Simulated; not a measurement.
# Charge state −1 of F_O in SiO2 (P3_121), part 3 of 3

How does the lattice of SiO2 (P3_121) respond to F_O at charge −1, and which states lie at the filling edge? The model is a cell of 72 host atoms with 1 O taken out and 1 F put in.

Plane-wave PAW DFT, r2SCAN, HSE06 and PBE0 form with 0.4 exact exchange; relaxation and single points of a defect supercell at fixed charge in a uniform background.

So far. Step 4 (Single point): Under HSE06 at the zone centre alone, the highest filled state is spread over 6 of 72 atoms, and the lowest empty one, 5.79 eV above it, is spread over 64 of 72 atoms.

## (5) Single point on the relaxed structure

Level of this step: plane-wave PAW DFT, HSE06; single point of a supercell at fixed charge in a uniform background; PAW set soft_1.

The energy is taken again at one point at (¼, ¼, ¼), on the same structure.

The sampling is now one point at (¼, ¼, ¼).

qm1.hybq/input.yaml reads:

```yaml
crystal:
  checkpoint: "../qm1.hrelax.run"
  host: checkpoint
total_charge: -1
basis:
  ecutwfc: 420
  xc_grid: 2
hamiltonian:
  xc: hse06
  pseudopotentials: { kind: paw, paw: { folder: soft_1 } }
kpoints:
  mp_grid: { grid: [1, 1, 1], shift: [0.25, 0.25, 0.25] }
scf:
  occupations: { method: fixed }
  max_iter: 100
output:
  forces: true
  charged_corrections:
    epsilon: [2.49, 2.49, 2.52]
    static_epsilon: [4.64, 4.64, 4.86]
    defect_position: [0.293394, 0.427912, 0.558959]
  eigenvalues: true
checkpoint:
  read: "../qm1.hrelax.run"
  write: "../qm1.hybq.run"
  compress: false
  write_wavefunctions: false
  write_every: 100000
```

Started as:

```sh
> dft run input.yaml --threads 8 --pin off --max-ram 18841MiB --backend cpu --events-out ev --progress --plain --runs-dir out
```

Numbers of over 12 decimals in the logs are rounded to 6 here.

Log:

```text
[...]
Warning: kpoints.mp_grid.shift: disabling space-group detection — at a shift other than 0 and half a step a hybrid functional's run that is held to the crystal's symmetry can end above its lowest state, and by default nothing tells of it, so the full k-mesh [...]
[...]
Crystal: 72 atoms, lattice volume = 908.797 Å³
Basis set: ecut = 420 eV, 17845 PW (Γ), exchange–correlation on 144×144×150 points (8 copies of the dense FFT grid, shifted against one another)
Bands: 265, of which v1, the nominal top of the filled ones, is band 193 counted from 1 (192 counted from 0)
Symmetry: 1 space group operations
k-points: 1
[...]
SCF iter   4: F=-42809.522689 eV  HF=-42809.523782 eV  |F-HF|=1.09e-3  |Δ(HF+E_count)|=   2.43e-3  Δρ=4.50e-4  dr2=1.32e-3  ethr=3.23e-6  ⟨swp⟩=4.0  Hψ=671  notcnv=0
SCF 1 stopped early in 4 iterations: F = -42809.522689 eV  dr2 = 1.32e-3
[...]
Frozen-core exchange: fock
[...]
Internal energy: -42818.070209 eV  (E = F + TS)
E sigma→0 (E₀):  -42818.070209 eV
Fermi energy:    3.309219 eV
[...]
--- Forces (eV/Å), atoms counted from 1 ---
  atom   1  Si     0.00310542     0.00189742     0.00362693
  atom   2  Si    -0.01899377     0.00739470    -0.00826614
  [... 1 atom left out ...]
  atom   4  O      0.00988931     0.00757445     0.00723697
  [... 4 atoms left out ...]
  atom   9  O      0.00473088    -0.00885103    -0.01871676
  atom  10  Si    -0.00317184     0.01981755     0.01503314
  [... 3 atoms left out ...]
  atom  14  F     -0.01134435    -0.00443588    -0.00595374
  atom  15  O      0.01576483     0.00045958    -0.02162162
  atom  16  O      0.00467981    -0.05318927     0.04829095
  [... 11 atoms left out ...]
  atom  28  Si    -0.00609367     0.01380453     0.00534792
  [... 1 atom left out ...]
  atom  30  Si     0.01390614     0.00587429    -0.00965123
  [... 3 atoms left out ...]
  atom  34  O     -0.01239133    -0.02007813     0.02134775
  atom  35  O     -0.01661833    -0.00187516     0.00107540
  [... 37 atoms left out ...]
  max |Σ_I F_I| component: 2.51e-4 eV/Å
[...]
--- Band table (eV) ---
[...]
[key lines of the parts left out:]
Free energy (F): -42818.070209 eV
```

Run time: 2.6 min. Hardware: 8 threads of Arm Neoverse V1, shared host; peak memory 2.8 GiB; 19 min of CPU time.

Under HSE06 at one point at (¼, ¼, ¼) the largest force component on this structure is 0.05 eV/Å. Filled and empty levels lie 6.42 eV apart.

## (6) Single point on the relaxed structure, PBE0 form with 0.4 exact exchange

PBE0 form with 0.4 exact exchange on the same structure is run to see how far the result rests on the functional; the sampling changes too, to the zone centre alone, so differences hold both changes.

The sampling is now the zone centre alone.

qm1.hyb2/input.yaml, as its differences from qm1.hybq/input.yaml of step 5:

```diff
@@ -8,6 +8,6 @@
 hamiltonian:
-  xc: hse06
+  xc: { preset: pbe0, exx: 0.4 }
   pseudopotentials: { kind: paw, paw: { folder: soft_1 } }
 kpoints:
-  mp_grid: { grid: [1, 1, 1], shift: [0.25, 0.25, 0.25] }
+  mp_grid: { grid: [1, 1, 1] }
 scf:
@@ -24,3 +24,3 @@
   read: "../qm1.hrelax.run"
-  write: "../qm1.hybq.run"
+  write: "../qm1.hyb2.run"
   compress: false
```

Log:

```text
[...]
Warning: checkpoint.read: hamiltonian.xc differs: saved hse06, current {"exchange":"pbe","correlation":"pbe","exx":{"coeff":0.4,"omega":null}}; the SCF iterates under this deck's functional from the saved state
Warning: checkpoint.read: where the exact-exchange loop starts from the saved orbitals it accepts no state on its first cycle, because this run solves another Hamiltonian than the state is shown to have been converged in: a small first step does not show that [...]
[...]
Crystal: 72 atoms, lattice volume = 908.797 Å³
Basis set: ecut = 420 eV, 17845 PW (Γ), exchange–correlation on 144×144×150 points (8 copies of the dense FFT grid, shifted against one another)
Bands: 265, of which v1, the nominal top of the filled ones, is band 193 counted from 1 (192 counted from 0)
Symmetry: 1 space group operations
[...]
k-points: 1
[...]
Frozen-core exchange: fock
[...]
Internal energy: -42838.156697 eV  (E = F + TS)
E sigma→0 (E₀):  -42838.156697 eV
Fermi energy:    2.049528 eV
[...]
--- Forces (eV/Å), atoms counted from 1 ---
  atom   1  Si    -0.00006689     0.00360834     0.00833214
  atom   2  Si    -0.00029592     0.00324981    -0.00392110
  [... 1 atom left out ...]
  atom   4  O     -0.11349870     0.22563111     0.04128886
  [... 4 atoms left out ...]
  atom   9  O     -0.07177134    -0.03766034    -0.16960070
  atom  10  Si     0.05596803    -0.08682371    -0.17888034
  [... 3 atoms left out ...]
  atom  14  F     -0.00673752    -0.20532040     0.07307871
  atom  15  O      0.18333629    -0.06729034     0.09277937
  atom  16  O      0.17462528    -0.07975297    -0.00018287
  [... 11 atoms left out ...]
  atom  28  Si     0.01566197    -0.00543060    -0.02114236
  [... 1 atom left out ...]
  atom  30  Si    -0.17870841     0.13083320     0.18726407
  [... 3 atoms left out ...]
  atom  34  O      0.12947931     0.03663544    -0.08217624
  atom  35  O     -0.08937707     0.14642340    -0.07885541
  [... 37 atoms left out ...]
  max |Σ_I F_I| component: 1.35e-4 eV/Å
[...]
--- Band table (eV) ---
[...]
[key lines of the parts left out:]
Free energy (F): -42838.156697 eV
```

It took 64 s on 8 threads; peak memory 2.3 GiB.

Under PBE0 form with 0.4 exact exchange at the zone centre alone the largest force component on this structure is 0.23 eV/Å, so it isn't at rest in these settings. Filled and empty levels lie 7.88 eV apart, against 5.79 eV under HSE06 at the same k-points.

## (7) Summary of results

- charge: −1
- total moment: none, the run has no spin polarisation
- energy gained in the first finished relaxation of this state as set up: 9.03 eV, from the randomly displaced start
- largest displacement from the ideal sites (HSE06): 1.48 Å, counted against the far atoms
- neighbours of F14 (HSE06): Si 1.71, O 2.36, O 2.48, O 2.52, Si 2.62, Si 2.66, O 2.68 Å
- move of F14 off its site: 1.48 Å
- highest filled state at the first k-point: spread over 6 of 72 atoms
- lowest empty state at the first k-point: 5.79 eV above it, spread over 64 of 72 atoms

In words: At charge −1 the cell relaxes by 9.03 eV from its start (a figure that depends in part on that start) in its first finished relaxation; after the last one (HSE06) atoms stand up to 1.48 Å from the ideal sites; at the first k-point the highest filled state is spread over 6 of 72 atoms and the lowest empty one lies 5.79 eV above it. The energy fell by 9.031 eV from the randomly displaced start; against the sites as typed, F14 ends farthest off, by 1.46 Å, once the mean shift is taken out. F14 ends 1.46 Å from where it was put, so the defect's name tells the start alone. Atoms in the farther half of the cell moved by 0.11 Å (median): the host may distort by itself, the coarse k-points may move its atoms, or the cell is too small for the defect's strain, so these moves and energies may not be those of an isolated defect. Under HSE06, from the first step to the last the energy fell by 0.024 eV, and the largest move was 0.042 Å (O5). Limits: sampling at the zone centre alone can move energies of charged and open-shell states by tenths of an eV or more in cells of this size; the structures are those of HSE06; force components of up to 0.23 eV/Å remain in a run at the final settings.

[Logs are printed without paths, hosts, clocks, repeated set-up lines and the standing remarks that a program may print on its own settings, such as how far it seeks lower states.]

[Hosts, paths, dates, database ids (printed as entryN), source tags and the programs' standing remarks are cut or masked in the printed files.]

[A defect's name tells the site on which it was built; relaxed atoms can leave that site.]

[For some hosts the program warned that the k-mesh of the response run may be too coarse for force constants and the static dielectric constant; such warnings are not shown here.]
